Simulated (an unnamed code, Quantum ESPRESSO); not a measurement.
# AgBr (Fm-3m): converging a phonon run, part 2 of 5

Aim: how the phonons of AgBr (Fm-3m) move with one setting, and at what cost.

Quantum ESPRESSO 7.5; DFT PBE, scalar-relativistic, plane waves, PseudoDojo norm-conserving pseudopotentials.

So far. Step 2 (A first look): A gap of 0.67 eV opens on this mesh, so the crystal is taken as an insulator; the start stands at 2.2 GPa. Step 4 (Ground state): The cell stands at -0.061 GPa, close enough for phonons. The relaxed cell has a = 5.839 Å (conventional setting).

The database entry behind the starting cell differs from later determinations by our own check (about 0.6 % short of the room-temperature cell), so it need not match the best structure at ambient conditions.

### Step 5. Zone-centre response

At q = 0 one unit cell holds all displacements; symmetry groups them into irreducible representations that are solved one by one. The response to a field gives ε∞ and the Born charges, which polar modes need.

The input, ph.in:

```
phonons
&INPUTPH
  prefix = 'x'
  outdir = './tmp'
  fildyn = 'g.dyn'
  tr2_ph = 1.0d-18
  epsil  = .true.
/
0.000000000000 0.000000000000 0.000000000000
```

Launch:

```console
> OMP_NUM_THREADS=1 mpirun -n 4 ph.x -nk 4 -in ph.in > ph.out
```

The log of the run:

```text
[banners, grids, parts of the stress and lines that vanish by symmetry left out]
[banner, memory and clock lines left out]
Program PHONON v.7.5

     ./tmp/x.save/

     IMPORTANT: XC functional enforced from input :
     Exchange-correlation= PBE
                           (   1   4   3   4   0   0   0)
     Any further DFT definition will be discarded
     Please, verify this is what you really want

     G-vector sticks info

     Reading collected, re-writing distributed wavefunctions in ./tmp/

     Number and degeneracy of irreps per q-point
       N         xq(1)         xq(2)         xq(3)   N irreps
       1   0.000000000   0.000000000   0.000000000       2
        3   3

     Calculation of q =    0.0000000   0.0000000   0.0000000

     phonons

     bravais-lattice index     =            2
     lattice parameter (alat)  =      11.0347  a.u.
     unit-cell volume          =     335.9055 (a.u.)^3
     number of atoms/cell      =            2
     number of atomic types    =            2
     kinetic-energy cut-off    =      82.0000  Ry
     charge density cut-off    =     328.0000  Ry
     convergence threshold     =      1.0E-18
     beta                      =       0.7000
     number of iterations used =            4
     Exchange-correlation= PBE
                           (   1   4   3   4   0   0   0)

     celldm(1)=   11.03466  celldm(2)=    0.00000  celldm(3)=    0.00000
     celldm(4)=    0.00000  celldm(5)=    0.00000  celldm(6)=    0.00000

     crystal axes: (cart. coord. in units of alat)
               a(1) = ( -0.5000  0.0000  0.5000 )
               a(2) = (  0.0000  0.5000  0.5000 )
               a(3) = ( -0.5000  0.5000  0.0000 )

     reciprocal axes: (cart. coord. in units 2 pi/alat)
               b(1) = ( -1.0000 -1.0000  1.0000 )
               b(2) = (  1.0000  1.0000  1.0000 )
               b(3) = ( -1.0000  1.0000 -1.0000 )

     Atoms inside the unit cell:

     Cartesian axes

     site n.  atom      mass           positions (alat units)
        1  Ag    107.8682   tau(    1) = (    0.00000    0.00000    0.00000  )
        2  Br     79.9040   tau(    2) = (   -0.50000    0.50000    0.50000  )

     Computing dynamical matrix for
                    q = (   0.0000000   0.0000000   0.0000000 )

     49 Sym.Ops. (with q -> -q+G )

     G cutoff = 1011.6544  (  33775 G-vectors)     FFT grid: ( 45, 45, 45)
     number of k points=    29
                       cart. coord. in units 2pi/alat
        k(    1) = (   0.0000000   0.0000000   0.0000000), wk =   0.0039062
        k(    2) = (  -0.1250000   0.1250000  -0.1250000), wk =   0.0312500
        k(    3) = (  -0.2500000   0.2500000  -0.2500000), wk =   0.0312500
        [... further k-points left out ...]

     PseudoPot. # 1 for Ag read from file:
     ./pseudo/Ag.upf
     Pseudo is Norm-conserving + core correction, Zval = 19.0
     Using radial grid of 1538 points,  6 beta functions with:
                l(1) =   0
                l(2) =   0
                l(3) =   1
                l(4) =   1
                l(5) =   2
                l(6) =   2

     PseudoPot. # 2 for Br read from file:
     ./pseudo/Br.upf
     Pseudo is Norm-conserving + core correction, Zval =  7.0
     Using radial grid of 1098 points,  6 beta functions with:
                l(1) =   0
                l(2) =   0
                l(3) =   1
                l(4) =   1
                l(5) =   2
                l(6) =   2

     Mode symmetry, O_h (m-3m)  point group:

     Electric field:
     Dielectric constant
     Born effective charges as d Force / d E

     Atomic displacements:
     There are    2 irreducible representations

     Representation     1      3 modes -  To be done

     Representation     2      3 modes -  To be done

     Alpha used in Ewald sum =   2.8000

     Electric Fields Calculation

      iter #   1   av.it.:   8.5
      thresh= 1.000E-02 alpha_mix =  0.700 |ddv_scf|^2 =  4.023E-08

      iter #   2   av.it.:  16.6
      thresh= 2.006E-05 alpha_mix =  0.700 |ddv_scf|^2 =  3.844E-09

      iter #   3   av.it.:  16.1
      thresh= 6.200E-06 alpha_mix =  0.700 |ddv_scf|^2 =  1.870E-10

      iter #   4   av.it.:  16.1
      thresh= 1.368E-06 alpha_mix =  0.700 |ddv_scf|^2 =  1.697E-11

      iter #   5   av.it.:  16.5
      thresh= 4.119E-07 alpha_mix =  0.700 |ddv_scf|^2 =  1.195E-13

      iter #   6   av.it.:  16.8
      thresh= 3.457E-08 alpha_mix =  0.700 |ddv_scf|^2 =  2.952E-15

      iter #   7   av.it.:  16.4
      thresh= 5.434E-09 alpha_mix =  0.700 |ddv_scf|^2 =  5.467E-17

      iter #   8   av.it.:  15.9
      thresh= 7.394E-10 alpha_mix =  0.700 |ddv_scf|^2 =  2.502E-18

      iter #   9   av.it.:  16.3
      thresh= 1.582E-10 alpha_mix =  0.700 |ddv_scf|^2 =  3.327E-20

     End of electric fields calculation

          Dielectric constant in cartesian axis

          (       5.952407232      -0.000000000      -0.000000000 )
          (      -0.000000000       5.952407232       0.000000000 )
          (      -0.000000000       0.000000000       5.952407232 )

          Effective charges (d Force / dE) in cartesian axis without acoustic sum rule applied (asr)

           atom    1  Ag    Mean Z*:        1.54509
      Ex  (        1.54509        0.00000        0.00000 )
      Ey  (        0.00000        1.54509       -0.00000 )
      Ez  (        0.00000       -0.00000        1.54509 )
           atom    2  Br    Mean Z*:       -1.55037
      Ex  (       -1.55037       -0.00000       -0.00000 )
      Ey  (       -0.00000       -1.55037        0.00000 )
      Ez  (       -0.00000        0.00000       -1.55037 )

          Effective charges Sum: Mean:       -0.00529
             -0.00529       -0.00000       -0.00000
             -0.00000       -0.00529        0.00000
             -0.00000        0.00000       -0.00529

          Effective charges (d Force / dE) in cartesian axis with asr applied:
           atom    1  Ag    Mean Z*:        1.54773
      E*x (        1.54773        0.00000        0.00000 )
      E*y (        0.00000        1.54773       -0.00000 )
      E*z (        0.00000       -0.00000        1.54773 )
           atom    2  Br    Mean Z*:       -1.54773
      E*x (       -1.54773       -0.00000       -0.00000 )
      E*y (       -0.00000       -1.54773        0.00000 )
      E*z (       -0.00000        0.00000       -1.54773 )

     Representation #   1 modes #   1   2   3

     Self-consistent Calculation

      iter #   1   av.it.:   8.3
      thresh= 1.000E-02 alpha_mix =  0.700 |ddv_scf|^2 =  1.154E-07

      iter #   2   av.it.:  17.1
      thresh= 3.397E-05 alpha_mix =  0.700 |ddv_scf|^2 =  1.328E-08

      iter #   3   av.it.:  17.0
      thresh= 1.152E-05 alpha_mix =  0.700 |ddv_scf|^2 =  1.979E-10

      iter #   4   av.it.:  17.1
      thresh= 1.407E-06 alpha_mix =  0.700 |ddv_scf|^2 =  4.199E-12

      iter #   5   av.it.:  17.4
      thresh= 2.049E-07 alpha_mix =  0.700 |ddv_scf|^2 =  8.294E-14

[...]
End of self-consistent calculation

     Convergence has been achieved

     Representation #   2 modes #   4   5   6

     Self-consistent Calculation

[...]
iter #   3   av.it.:  16.9
      thresh= 9.170E-05 alpha_mix =  0.700 |ddv_scf|^2 =  1.937E-09

      iter #   4   av.it.:  17.4
      thresh= 4.401E-06 alpha_mix =  0.700 |ddv_scf|^2 =  1.037E-10

      iter #   5   av.it.:  17.8
      thresh= 1.018E-06 alpha_mix =  0.700 |ddv_scf|^2 =  1.790E-13

      iter #   6   av.it.:  17.1
      thresh= 4.230E-08 alpha_mix =  0.700 |ddv_scf|^2 =  5.719E-15

      iter #   7   av.it.:  17.0
      thresh= 7.562E-09 alpha_mix =  0.700 |ddv_scf|^2 =  5.324E-17

      iter #   8   av.it.:  16.3
      thresh= 7.297E-10 alpha_mix =  0.700 |ddv_scf|^2 =  3.929E-18

      iter #   9   av.it.:  17.1
      thresh= 1.982E-10 alpha_mix =  0.700 |ddv_scf|^2 =  1.280E-20

     End of self-consistent calculation

     Convergence has been achieved

     Number of q in the star =    1
     List of q in the star:
          1   0.000000000   0.000000000   0.000000000

          Dielectric constant in cartesian axis

          (       5.952407232      -0.000000000      -0.000000000 )
          (      -0.000000000       5.952407232       0.000000000 )
          (      -0.000000000       0.000000000       5.952407232 )

          Effective charges (d Force / dE) in cartesian axis without acoustic sum rule applied (asr)

           atom    1  Ag    Mean Z*:        1.54509
      Ex  (        1.54509        0.00000        0.00000 )
      Ey  (        0.00000        1.54509       -0.00000 )
      Ez  (        0.00000       -0.00000        1.54509 )
           atom    2  Br    Mean Z*:       -1.55037
      Ex  (       -1.55037       -0.00000       -0.00000 )
      Ey  (       -0.00000       -1.55037        0.00000 )
      Ez  (       -0.00000        0.00000       -1.55037 )

          Effective charges Sum: Mean:       -0.00529
             -0.00529       -0.00000       -0.00000
             -0.00000       -0.00529        0.00000
             -0.00000        0.00000       -0.00529

          Effective charges (d Force / dE) in cartesian axis with asr applied:
           atom    1  Ag    Mean Z*:        1.54773
      E*x (        1.54773        0.00000        0.00000 )
      E*y (        0.00000        1.54773       -0.00000 )
      E*z (        0.00000       -0.00000        1.54773 )
           atom    2  Br    Mean Z*:       -1.54773
      E*x (       -1.54773       -0.00000       -0.00000 )
      E*y (       -0.00000       -1.54773        0.00000 )
      E*z (       -0.00000        0.00000       -1.54773 )

     Diagonalizing the dynamical matrix

     q = (    0.000000000   0.000000000   0.000000000 )

 **************************************************************************
     freq (    1) =      -0.051869 [THz] =      -1.730159 [cm-1]
     freq (    2) =      -0.051869 [THz] =      -1.730159 [cm-1]
     freq (    3) =      -0.051869 [THz] =      -1.730159 [cm-1]
     freq (    4) =       2.042903 [THz] =      68.143894 [cm-1]
     freq (    5) =       2.042903 [THz] =      68.143894 [cm-1]
     freq (    6) =       2.042903 [THz] =      68.143894 [cm-1]
 **************************************************************************

     Mode symmetry, O_h (m-3m)  point group:

     freq (   1-   3) =         -1.7  [cm-1]   --> T_1u G_15  G_4- I
     freq (   4-   6) =         68.1  [cm-1]   --> T_1u G_15  G_4- I
```

Numbers from this step:

```yaml
miss_of_the_charge_sum_rule: 0.005280 e
largest_acoustic_frequency_at_the_zone_centre_before_the_sum_rule: -1.73 cm⁻¹
highest_optical_zone_centre_mode_no_lo_to_term: 68.14 cm⁻¹
lowest_optical_zone_centre_mode: 68.14 cm⁻¹
mean_high_frequency_dielectric_constant: 5.952
largest_born_charge_in_size_third_of_the_trace: 1.550 e
```

Born charge (rows field, columns displacement), before the sum rule (e), principal values of the symmetric part by kind of site:

| atom | atoms with these values | low | middle | high | mean |
| --- | --- | --- | --- | --- | --- |
| Ag1 | 1 | 1.55 | 1.55 | 1.55 | 1.55 |
| Br2 | 1 | -1.55 | -1.55 | -1.55 | -1.55 |

In full for Ag1:

```
1.55 0.00 0.00
0.00 1.55 0.00
0.00 0.00 1.55
```

High-frequency dielectric tensor:

```
5.95 0.00 0.00
0.00 5.95 0.00
0.00 0.00 5.95
```

The acoustic modes at Γ come out as far as 1.7 cm⁻¹ from zero, where they should vanish, a small numerical error; the Born charges miss their sum rule by 0.0053 e, which is good.

### Step 6. Modes with the sum rule

A rigid shift of the crystal must cost nothing, but grids and finite bases break this; the acoustic sum rule is imposed before the matrix is diagonalised again. With Born charges the intensities follow, and the static dielectric tensor.

The input, dynmat.in:

```
&INPUT
  fildyn = 'g.dyn'
  asr    = 'simple'
  fileig = 'dynmat.eig'
  lperm  = .true.
/
```

Launch:

```console
> dynmat.x -in dynmat.in > dynmat.out
```

The log of the run:

```text
[banner, memory and clock lines left out]
Program DYNMAT v.7.5

     Reading Dynamical Matrix from file g.dyn
     ...Force constants read
     ...epsilon and Z* read
     A direction for q was not specified:TO-LO splitting will be absent

     Polarizability (A^3 units)
     multiply by 0.377244 for Clausius-Mossotti correction
        19.616748   -0.000000   -0.000000
        -0.000000   19.616748    0.000000
        -0.000000    0.000000   19.616748

     IR activities are in (D/A)^2/amu units

# mode   [cm-1]    [THz]      IR
    1      0.00    0.0000    0.0000
    2      0.00    0.0000    0.0000
    3      0.00    0.0000    0.0000
    4     68.16    2.0435    1.2040
    5     68.16    2.0435    1.2040
    6     68.16    2.0435    1.2040

Electronic dielectric permittivity tensor (relative, adimensional)
         5.952407   -0.000000   -0.000000
        -0.000000    5.952407    0.000000
        -0.000000    0.000000    5.952407

 ... with zone-center polar mode contributions
        17.055795    0.000000    0.000000
         0.000000   17.055795    0.000000
         0.000000    0.000000   17.055795
```

Numbers from this step:

```yaml
highest_optical_zone_centre_mode_no_lo_to_term: 68.16 cm⁻¹
lowest_optical_zone_centre_mode: 68.16 cm⁻¹
mean_static_dielectric_constant: 17.06
```

Unit eigenvectors of the mass-weighted matrix after the sum rule; no LO-TO term. Modes at Γ, with each element's share of the kinetic energy:

| mode | frequency (cm⁻¹) | symmetry | Ag % | Br % |
| --- | --- | --- | --- | --- |
| 1 | 0.0 | acoustic | 57 | 43 |
| 2 | 0.0 | acoustic | 57 | 43 |
| 3 | 0.0 | acoustic | 57 | 43 |
| 4 | 68.2 | T1u | 43 | 57 |
| 5 | 68.2 | T1u | 43 | 57 |
| 6 | 68.2 | T1u | 43 | 57 |

Displacements in mode 4 (68.2 cm⁻¹), the largest set to 1:
```
Ag1 -0.74 -0.74  0.00
Br2  1.00  1.00  0.00
```

Degenerate modes summed, no LO-TO term. Infrared lines, with heights relative to the strongest:

| position (cm⁻¹) | lines merged | label | IR intensity, relative |
| --- | --- | --- | --- |
| 68 | 3 | T1u | 100 |

Static dielectric tensor (ions relaxed, fixed cell):

```
17.06  0.00  0.00
 0.00 17.06  0.00
 0.00  0.00 17.06
```

The rule moves no optical mode by more than 0.1 cm⁻¹.

(Continued in part 3 of 5.)

[Host names and launcher messages were left out of these logs when they were recorded.]

[Logs are printed without paths, hosts, clocks, repeated set-up lines and the standing remarks that a program may print on its own settings, such as how far it seeks lower states.]

[Hosts, paths, dates, database ids (printed as entryN), source tags and the programs' standing remarks are cut or masked in the printed files.]
